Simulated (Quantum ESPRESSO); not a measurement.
# BAs: the gap against the share of exact exchange, part 2 of 3

How does the gap of BAs depend on the share of exact exchange in a hybrid functional?

Quantum ESPRESSO 7.5; DFT PBE, scalar-relativistic, plane waves, PseudoDojo norm-conserving pseudopotentials, table sr-pbe-0.4.1-standard (the session's first sound run).

So far, gap on the ground-state mesh (eV): step 2 (ground state) 1.20.

**3. Hybrid run, α = 0.01**

A share α of the semilocal exchange (in the screened form, of its short-range part) is replaced by exact exchange; cell, mesh and files are the same in all hybrid runs, which are listed by α.

This step: DFT HSE-type hybrid, scalar-relativistic, plane waves, PseudoDojo norm-conserving pseudopotentials, table sr-pbe-0.4.1-standard (Quantum ESPRESSO 7.5).

Input file scf.in:

```
 &control
    calculation='scf',
    prefix='x',
    outdir='./tmp',
    pseudo_dir='./pseudo',
    tprnfor=.false.,
    tstress=.false.,
 /
 &system
    ibrav=0,
    nat=2,
    ntyp=2,
    ecutwfc=84.0,
    input_dft='hse',
    occupations='fixed',
    nbnd=11,
    nqx1=3,
    nqx2=3,
    nqx3=3,
    ecutfock=126,
    exx_fraction=0.01,
 /
 &electrons
    conv_thr=1.0d-08,
    mixing_beta=0.7,
    electron_maxstep=100,
 /
ATOMIC_SPECIES
 B      10.8100  B.upf
 As     74.9216  As.upf
CELL_PARAMETERS angstrom
     0.000000000    2.388500000    2.388500000
     2.388500000    0.000000000    2.388500000
     2.388500000    2.388500000    0.000000000
ATOMIC_POSITIONS crystal
 B      0.000000000   0.000000000   0.000000000
 As     0.750000000   0.750000000   0.750000000
K_POINTS automatic
 6 6 6 0 0 0
```

Launch:

```bash
$ OMP_NUM_THREADS=1 mpirun -n 8 pw.x -nk 8 -in scf.in > scf.out
```

The log of the run:

```text
[banner, memory and clock lines left out]
Program PWSCF v.7.5

     IMPORTANT: XC functional enforced from input :
     Exchange-correlation= HSE
                           (   1   4  12   4   0   0   0)
     EXX-fraction              =        0.25
     Any further DFT definition will be discarded
     Please, verify this is what you really want

     EXX fraction changed:   0.01
     Message from routine setup :
     BEWARE: nonlinear core correction is not consistent with hybrid XC
     Message from routine setup:
     using ibrav=0 with symmetry is DISCOURAGED, use correct ibrav instead

     EXX: q-point mesh:     3    3    3
     EXX: setup a grid of 189 q-points centered on each k-point
     (set verbosity='high' to see the list)

     G-vector sticks info

     bravais-lattice index     =            0
     lattice parameter (alat)  =       6.3832  a.u.
     unit-cell volume          =     183.9087 (a.u.)^3
     number of atoms/cell      =            2
     number of atomic types    =            2
     number of electrons       =        18.00
     number of Kohn-Sham states=           11
     kinetic-energy cutoff     =      84.0000  Ry
     charge density cutoff     =     336.0000  Ry
     cutoff for Fock operator  =     126.0000  Ry
     scf convergence threshold =      1.0E-08
     mixing beta               =       0.7000
     number of iterations used =            8  plain     mixing
     Exchange-correlation= HSE
                           (   1   4  12   4   0   0   0)
     EXX-fraction              =        0.01

     celldm(1)=   6.383210  celldm(2)=   0.000000  celldm(3)=   0.000000
     celldm(4)=   0.000000  celldm(5)=   0.000000  celldm(6)=   0.000000

     crystal axes: (cart. coord. in units of alat)
               a(1) = (   0.000000   0.707107   0.707107 )
               a(2) = (   0.707107   0.000000   0.707107 )
               a(3) = (   0.707107   0.707107   0.000000 )

     reciprocal axes: (cart. coord. in units 2 pi/alat)
               b(1) = ( -0.707107  0.707107  0.707107 )
               b(2) = (  0.707107 -0.707107  0.707107 )
               b(3) = (  0.707107  0.707107 -0.707107 )

     PseudoPot. # 1 for B  read from file:
     ./pseudo/B.upf
     Pseudo is Norm-conserving + core correction, Zval =  3.0
     Using radial grid of 1534 points,  4 beta functions with:
                l(1) =   0
                l(2) =   0
                l(3) =   1
                l(4) =   1

     PseudoPot. # 2 for As read from file:
     ./pseudo/As.upf
     Pseudo is Norm-conserving + core correction, Zval = 15.0
     Using radial grid of 1358 points,  6 beta functions with:
                l(1) =   0
                l(2) =   0
                l(3) =   1
                l(4) =   1
                l(5) =   2
                l(6) =   2

     atomic species   valence    mass     pseudopotential
     B                 3.00    10.81000     B ( 1.00)
     As               15.00    74.92160     As( 1.00)

     24 Sym. Ops. (no inversion) found

   Cartesian axes

     site n.     atom                  positions (alat units)
         1        B      tau(   1) = (   0.0000000   0.0000000   0.0000000  )
         2        As     tau(   2) = (   1.0606602   1.0606602   1.0606602  )

     number of k points=    16
                       cart. coord. in units 2pi/alat
        k(    1) = (   0.0000000   0.0000000   0.0000000), wk =   0.0092593
        k(    2) = (   0.1178511   0.1178511  -0.1178511), wk =   0.0740741
        k(    3) = (   0.2357023   0.2357023  -0.2357023), wk =   0.0740741
        k(    4) = (  -0.3535534  -0.3535534   0.3535534), wk =   0.0370370
        k(    5) = (   0.2357023   0.0000000  -0.0000000), wk =   0.0555556
        k(    6) = (   0.3535534   0.1178511  -0.1178511), wk =   0.2222222
        k(    7) = (  -0.2357023  -0.4714045   0.4714045), wk =   0.2222222
        k(    8) = (  -0.1178511  -0.3535534   0.3535534), wk =   0.2222222
        k(    9) = (   0.0000000  -0.2357023   0.2357023), wk =   0.1111111
        k(   10) = (   0.4714045   0.0000000  -0.0000000), wk =   0.0555556
        k(   11) = (  -0.1178511  -0.5892557   0.5892557), wk =   0.2222222
        k(   12) = (  -0.0000000  -0.4714045   0.4714045), wk =   0.1111111
        k(   13) = (  -0.7071068   0.0000000   0.0000000), wk =   0.0277778
        k(   14) = (  -0.2357023  -0.4714045   0.7071068), wk =   0.2222222
        k(   15) = (  -0.1178511  -0.3535534   0.5892557), wk =   0.2222222
        k(   16) = (  -0.7071068   0.2357023   0.0000000), wk =   0.1111111

     Dense  grid:    19195 G-vectors     FFT dimensions: (  40,  40,  40)

     EXX: ACE will be initialized later

     Initial potential from superposition of free atoms

     starting charge      17.9995, renormalised to      18.0000
     Starting wfcs are   13 randomized atomic wfcs

     per-process dynamical memory:    16.7 Mb

     Self-consistent Calculation

     iteration #  1     ecut=    84.00 Ry     beta= 0.70
     Davidson diagonalization with overlap
     ethr =  1.00E-02,  avg # of iterations =  3.2

     Threshold (ethr) on eigenvalues was too large:
     Diagonalizing with lowered threshold

     Davidson diagonalization with overlap
     ethr =  7.85E-04,  avg # of iterations =  1.2

     total energy              =    -217.97652842 Ry
     estimated scf accuracy    <       0.14828371 Ry

     iteration #  2     ecut=    84.00 Ry     beta= 0.70
     Davidson diagonalization with overlap
     ethr =  8.24E-04,  avg # of iterations =  2.9

     total energy              =    -218.01128482 Ry
     estimated scf accuracy    <       0.03554560 Ry

     iteration #  3     ecut=    84.00 Ry     beta= 0.70
     Davidson diagonalization with overlap
     ethr =  1.97E-04,  avg # of iterations =  2.8

     total energy              =    -218.01740549 Ry
     estimated scf accuracy    <       0.00047418 Ry

     iteration #  4     ecut=    84.00 Ry     beta= 0.70
     Davidson diagonalization with overlap
     ethr =  2.63E-06,  avg # of iterations =  6.3

     total energy              =    -218.01755493 Ry
     estimated scf accuracy    <       0.00016535 Ry

     iteration #  5     ecut=    84.00 Ry     beta= 0.70
     Davidson diagonalization with overlap
     ethr =  9.19E-07,  avg # of iterations =  2.5

     total energy              =    -218.01759460 Ry
     estimated scf accuracy    <       0.00000242 Ry

     iteration #  6     ecut=    84.00 Ry     beta= 0.70
     Davidson diagonalization with overlap
     ethr =  1.34E-08,  avg # of iterations =  2.8

     total energy              =    -218.01759528 Ry
     estimated scf accuracy    <       0.00000007 Ry

[...]
10.4588  15.3466  15.9293

          k = 0.4714 0.0000-0.0000 (  2397 PWs)   bands (ev):

   -24.5660 -24.5504 -24.5504 -24.5473 -24.5385  -1.7132   5.4089   7.8964
     7.8964  12.6399  14.5021

          k =-0.1179-0.5893 0.5893 (  2380 PWs)   bands (ev):

   -24.5646 -24.5496 -24.5486 -24.5467 -24.5382  -0.4371   3.6544   6.3497
     7.6921  13.2011  15.2405

          k =-0.0000-0.4714 0.4714 (  2381 PWs)   bands (ev):

   -24.5605 -24.5524 -24.5502 -24.5440 -24.5405  -0.2395   3.4974   5.2835
     8.3007  13.8499  18.6237

          k =-0.7071 0.0000 0.0000 (  2402 PWs)   bands (ev):

   -24.5673 -24.5489 -24.5464 -24.5464 -24.5370   0.1278   2.8336   7.2743
     7.2743  12.7997  12.8045

          k =-0.2357-0.4714 0.7071 (  2391 PWs)   bands (ev):

   -24.5615 -24.5544 -24.5507 -24.5449 -24.5395  -1.2543   4.6002   6.4837
     8.1387  15.1460  16.5683

          k =-0.1179-0.3536 0.5893 (  2384 PWs)   bands (ev):

   -24.5587 -24.5556 -24.5490 -24.5441 -24.5401  -0.2315   3.3126   5.9431
     7.4919  15.7012  16.6114

          k =-0.7071 0.2357 0.0000 (  2382 PWs)   bands (ev):

   -24.5623 -24.5514 -24.5475 -24.5458 -24.5389   0.2451   3.1573   6.2046
     6.3990  15.1465  15.3532

     highest occupied, lowest unoccupied level (ev):    11.3481   12.6399

!    total energy              =    -218.01759531 Ry
     estimated scf accuracy    <          5.2E-10 Ry

     convergence has been achieved in   7 iterations

     Using ACE for calculation of exact exchange

     EXX grid:     4477 G-vectors     FFT dimensions: (  24,  24,  24)
     ACE projected onto    11 (nbndproj) and applied to    11 (nbnd) bands

     EXX: now go back to refine exchange calculation

     per-process dynamical memory:   471.8 Mb

     Self-consistent Calculation

     iteration #  1     ecut=    84.00 Ry     beta= 0.70
     Davidson diagonalization with overlap
     ethr =  3.90E-10,  avg # of iterations =  7.8

     total energy              =    -217.74422678 Ry
     estimated scf accuracy    <       0.00001947 Ry

     iteration #  2     ecut=    84.00 Ry     beta= 0.70
     Davidson diagonalization with overlap
     ethr =  1.08E-07,  avg # of iterations =  2.0

     total energy              =    -217.74422999 Ry
     estimated scf accuracy    <       0.00000020 Ry

     iteration #  3     ecut=    84.00 Ry     beta= 0.70
     Davidson diagonalization with overlap
     ethr =  1.09E-09,  avg # of iterations =  3.6

     total energy              =    -217.74423011 Ry
     estimated scf accuracy    <       0.00000002 Ry

     iteration #  4     ecut=    84.00 Ry     beta= 0.70
     Davidson diagonalization with overlap
     ethr =  9.22E-11,  avg # of iterations =  2.3

     End of self-consistent calculation

          k = 0.0000 0.0000 0.0000 (  2421 PWs)   bands (ev):

[...]
k = 0.1179 0.1179-0.1179 (  2385 PWs)   bands (ev):

[...]
k = 0.2357 0.2357-0.2357 (  2406 PWs)   bands (ev):

[...]
k =-0.3536-0.3536 0.3536 (  2392 PWs)   bands (ev):

[...]
k = 0.2357 0.0000-0.0000 (  2381 PWs)   bands (ev):

[...]
k = 0.3536 0.1179-0.1179 (  2386 PWs)   bands (ev):

[...]
k =-0.2357-0.4714 0.4714 (  2390 PWs)   bands (ev):

[...]
k =-0.1179-0.3536 0.3536 (  2397 PWs)   bands (ev):

[...]
k = 0.0000-0.2357 0.2357 (  2391 PWs)   bands (ev):

[...]
k = 0.4714 0.0000-0.0000 (  2397 PWs)   bands (ev):

[...]
k =-0.1179-0.5893 0.5893 (  2380 PWs)   bands (ev):

[...]
k =-0.0000-0.4714 0.4714 (  2381 PWs)   bands (ev):

[...]
k =-0.7071 0.0000 0.0000 (  2402 PWs)   bands (ev):

[...]
k =-0.2357-0.4714 0.7071 (  2391 PWs)   bands (ev):

[...]
k =-0.1179-0.3536 0.5893 (  2384 PWs)   bands (ev):

[...]
k =-0.7071 0.2357 0.0000 (  2382 PWs)   bands (ev):

[...]
highest occupied, lowest unoccupied level (ev):    11.3279   12.6531

!    total energy              =    -217.74423011 Ry
     estimated scf accuracy    <          2.1E-09 Ry

     convergence has been achieved in   4 iterations

     Using ACE for calculation of exact exchange
     ACE projected onto    11 (nbndproj) and applied to    11 (nbnd) bands

     total energy              =    -217.74423022 Ry
     Harris-Foulkes estimate   =    -217.74423022 Ry
     est. exchange err (dexx)  =       0.00000011 Ry
     - averaged Fock potential =       0.33443627 Ry
     + Fock energy (ACE)       =      -0.16720888 Ry

     EXX: now go back to refine exchange calculation

     per-process dynamical memory:   469.4 Mb

     Self-consistent Calculation

     iteration #  1     ecut=    84.00 Ry     beta= 0.70
     Davidson diagonalization with overlap
     ethr =  9.22E-11,  avg # of iterations =  2.2

     Threshold (ethr) on eigenvalues was too large:
     Diagonalizing with lowered threshold

     Davidson diagonalization with overlap
     ethr =  5.53E-12,  avg # of iterations =  2.1

     End of self-consistent calculation

          k = 0.0000 0.0000 0.0000 (  2421 PWs)   bands (ev):

[...]
k = 0.1179 0.1179-0.1179 (  2385 PWs)   bands (ev):

[...]
k = 0.2357 0.2357-0.2357 (  2406 PWs)   bands (ev):

[...]
k =-0.3536-0.3536 0.3536 (  2392 PWs)   bands (ev):

[...]
k = 0.2357 0.0000-0.0000 (  2381 PWs)   bands (ev):

[...]
k = 0.3536 0.1179-0.1179 (  2386 PWs)   bands (ev):

[...]
k =-0.2357-0.4714 0.4714 (  2390 PWs)   bands (ev):

[...]
k =-0.1179-0.3536 0.3536 (  2397 PWs)   bands (ev):

[...]
k = 0.0000-0.2357 0.2357 (  2391 PWs)   bands (ev):

   -24.5908 -24.5882 -24.5876 -24.5733 -24.5707  -2.9418   6.7742   8.0382
    10.4363  15.3710  15.9477

          k = 0.4714 0.0000-0.0000 (  2397 PWs)   bands (ev):

   -24.5964 -24.5805 -24.5805 -24.5770 -24.5681  -1.7847   5.3652   7.8626
     7.8626  12.6531  14.5219

          k =-0.1179-0.5893 0.5893 (  2380 PWs)   bands (ev):

   -24.5949 -24.5795 -24.5787 -24.5764 -24.5678  -0.5031   3.6001   6.3140
     7.6557  13.2160  15.2586

          k =-0.0000-0.4714 0.4714 (  2381 PWs)   bands (ev):

   -24.5908 -24.5826 -24.5803 -24.5737 -24.5702  -0.3045   3.4434   5.2440
     8.2684  13.8675  18.6573

          k =-0.7071 0.0000 0.0000 (  2402 PWs)   bands (ev):

   -24.5976 -24.5785 -24.5764 -24.5764 -24.5667   0.0653   2.7739   7.2350
     7.2350  12.8137  12.8184

          k =-0.2357-0.4714 0.7071 (  2391 PWs)   bands (ev):

   -24.5917 -24.5845 -24.5808 -24.5746 -24.5690  -1.3245   4.5522   6.4487
     8.1107  15.1646  16.5908

          k =-0.1179-0.3536 0.5893 (  2384 PWs)   bands (ev):

   -24.5890 -24.5858 -24.5791 -24.5738 -24.5698  -0.2967   3.2578   5.9055
     7.4611  15.7230  16.6302

          k =-0.7071 0.2357 0.0000 (  2382 PWs)   bands (ev):

   -24.5926 -24.5815 -24.5774 -24.5756 -24.5685   0.1828   3.0996   6.1669
     6.3640  15.1643  15.3709

     highest occupied, lowest unoccupied level (ev):    11.3277   12.6531

!    total energy              =    -217.74423022 Ry
     estimated scf accuracy    <          1.2E-09 Ry

     convergence has been achieved in   1 iterations

     Using ACE for calculation of exact exchange
     ACE projected onto    11 (nbndproj) and applied to    11 (nbnd) bands

!!   total energy              =    -217.74423022 Ry
     Harris-Foulkes estimate   =    -217.74423022 Ry
     est. exchange err (dexx)  =          3.7E-10 Ry
     - averaged Fock potential =       0.33441762 Ry
     + Fock energy (ACE)       =      -0.16720874 Ry

     EXX self-consistency reached

     XML data file, charge density, pseudopotentials, collected wavefunctions
```

It took 12 s on 8 MPI ranks of Arm Neoverse V1, shared host; peak memory 0.5 GiB; 93 s of CPU time.

This step gave:

* free energy: -2962.5612 eV
* energy per atom: -1481.2806 eV
* gap on the mesh of this run: 1.325 eV

At α = 0.01 the gap is 1.325 eV.

**4. Hybrid run, α = 0.05**

The geometry of step 3 again, with the exact exchange changed.

Changes to scf.in since step 3:

```diff
@@ -20,3 +20,3 @@
     ecutfock=126,
-    exx_fraction=0.01,
+    exx_fraction=0.05,
  /
```

The log of the run:

```text
[banner, memory and clock lines left out]
Program PWSCF v.7.5

     IMPORTANT: XC functional enforced from input :
     Exchange-correlation= HSE
                           (   1   4  12   4   0   0   0)
     EXX-fraction              =        0.25
     Any further DFT definition will be discarded
     Please, verify this is what you really want

     EXX fraction changed:   0.05
     Message from routine setup :
     BEWARE: nonlinear core correction is not consistent with hybrid XC
[...]
estimated scf accuracy    <          3.0E-10 Ry

     convergence has been achieved in   1 iterations

     Using ACE for calculation of exact exchange
     ACE projected onto    11 (nbndproj) and applied to    11 (nbnd) bands

!!   total energy              =    -216.65133690 Ry
     Harris-Foulkes estimate   =    -216.65133690 Ry
     est. exchange err (dexx)  =          5.3E-09 Ry
     - averaged Fock potential =       1.67134534 Ry
     + Fock energy (ACE)       =      -0.83567301 Ry

     EXX self-consistency reached

     XML data file, charge density, pseudopotentials, collected wavefunctions
```

Run time: 15 s. Hardware: 8 MPI ranks; peak memory 0.49 GiB; 2 min of CPU time.

At α = 0.05 the gap is 1.461 eV, +136 meV from α = 0.01.

**5. Hybrid run, α = 0.1**

Against step 4, at the same geometry, the exact exchange changes.

Changes to scf.in since step 4:

```diff
@@ -20,3 +20,3 @@
     ecutfock=126,
-    exx_fraction=0.05,
+    exx_fraction=0.1,
  /
```

The log of the run:

```text
[banner, memory and clock lines left out]
Program PWSCF v.7.5

     IMPORTANT: XC functional enforced from input :
     Exchange-correlation= HSE
                           (   1   4  12   4   0   0   0)
     EXX-fraction              =        0.25
     Any further DFT definition will be discarded
     Please, verify this is what you really want

     EXX fraction changed:   0.10
     Message from routine setup :
     BEWARE: nonlinear core correction is not consistent with hybrid XC
[...]
estimated scf accuracy    <          2.1E-09 Ry

     convergence has been achieved in   2 iterations

     Using ACE for calculation of exact exchange
     ACE projected onto    11 (nbndproj) and applied to    11 (nbnd) bands

!!   total energy              =    -215.28650040 Ry
     Harris-Foulkes estimate   =    -215.28650040 Ry
     est. exchange err (dexx)  =          7.7E-09 Ry
     - averaged Fock potential =       3.34084265 Ry
     + Fock energy (ACE)       =      -1.67042228 Ry

     EXX self-consistency reached

     XML data file, charge density, pseudopotentials, collected wavefunctions
```

Elapsed: 19 s, on 8 MPI ranks; peak memory 0.5 GiB.

At α = 0.1 the gap is 1.636 eV, +175 meV from α = 0.05.

**6. Hybrid run, α = 0.15**

The geometry of step 5 again, with the exact exchange changed.

Changes to scf.in since step 5:

```diff
@@ -20,3 +20,3 @@
     ecutfock=126,
-    exx_fraction=0.1,
+    exx_fraction=0.15,
  /
```

The log of the run:

```text
[banner, memory and clock lines left out]
Program PWSCF v.7.5

     IMPORTANT: XC functional enforced from input :
     Exchange-correlation= HSE
                           (   1   4  12   4   0   0   0)
     EXX-fraction              =        0.25
     Any further DFT definition will be discarded
     Please, verify this is what you really want

     EXX fraction changed:   0.15
     Message from routine setup :
     BEWARE: nonlinear core correction is not consistent with hybrid XC
[...]
convergence has been achieved in   1 iterations

     Using ACE for calculation of exact exchange
     ACE projected onto    11 (nbndproj) and applied to    11 (nbnd) bands
     BEWARE: negative dexx:  -0.377E-09

!!   total energy              =    -213.92309343 Ry
     Harris-Foulkes estimate   =    -213.92309343 Ry
     est. exchange err (dexx)  =          3.8E-10 Ry
     - averaged Fock potential =       5.00852852 Ry
     + Fock energy (ACE)       =      -2.50426690 Ry

     EXX self-consistency reached

     XML data file, charge density, pseudopotentials, collected wavefunctions
```

Wall time 25 s (8 MPI ranks); peak memory 0.5 GiB; 3.3 min of CPU time.

At α = 0.15 the gap is 1.816 eV, +180 meV from α = 0.1.

**7. Hybrid run, α = 0.2**

The geometry of step 6 again, with the exact exchange changed.

Changes to scf.in since step 6:

```diff
@@ -20,3 +20,3 @@
     ecutfock=126,
-    exx_fraction=0.15,
+    exx_fraction=0.2,
  /
```

The log of the run:

```text
[banner, memory and clock lines left out]
Program PWSCF v.7.5

     IMPORTANT: XC functional enforced from input :
     Exchange-correlation= HSE
                           (   1   4  12   4   0   0   0)
     EXX-fraction              =        0.25
     Any further DFT definition will be discarded
     Please, verify this is what you really want

     EXX fraction changed:   0.20
     Message from routine setup :
     BEWARE: nonlinear core correction is not consistent with hybrid XC
[...]
estimated scf accuracy    <          3.1E-09 Ry

     convergence has been achieved in   1 iterations

     Using ACE for calculation of exact exchange
     ACE projected onto    11 (nbndproj) and applied to    11 (nbnd) bands

!!   total energy              =    -212.56112411 Ry
     Harris-Foulkes estimate   =    -212.56112411 Ry
     est. exchange err (dexx)  =          8.2E-09 Ry
     - averaged Fock potential =       6.67441600 Ry
     + Fock energy (ACE)       =      -3.33721111 Ry

     EXX self-consistency reached

     XML data file, charge density, pseudopotentials, collected wavefunctions
```

Run time: 25 s. Hardware: 8 MPI ranks; peak memory 0.5 GiB; 3.4 min of CPU time.

At α = 0.2 the gap is 2.000 eV, +185 meV from α = 0.15.

(Continued in part 3 of 3.)

[Launcher and loader lines and one remark on files are left out of these logs.]

[Logs are printed without paths, hosts, clocks, repeated set-up lines and the standing remarks that a program may print on its own settings, such as how far it seeks lower states.]

[Hosts, paths, dates, database ids (printed as entryN), source tags and the programs' standing remarks are cut or masked in the printed files.]
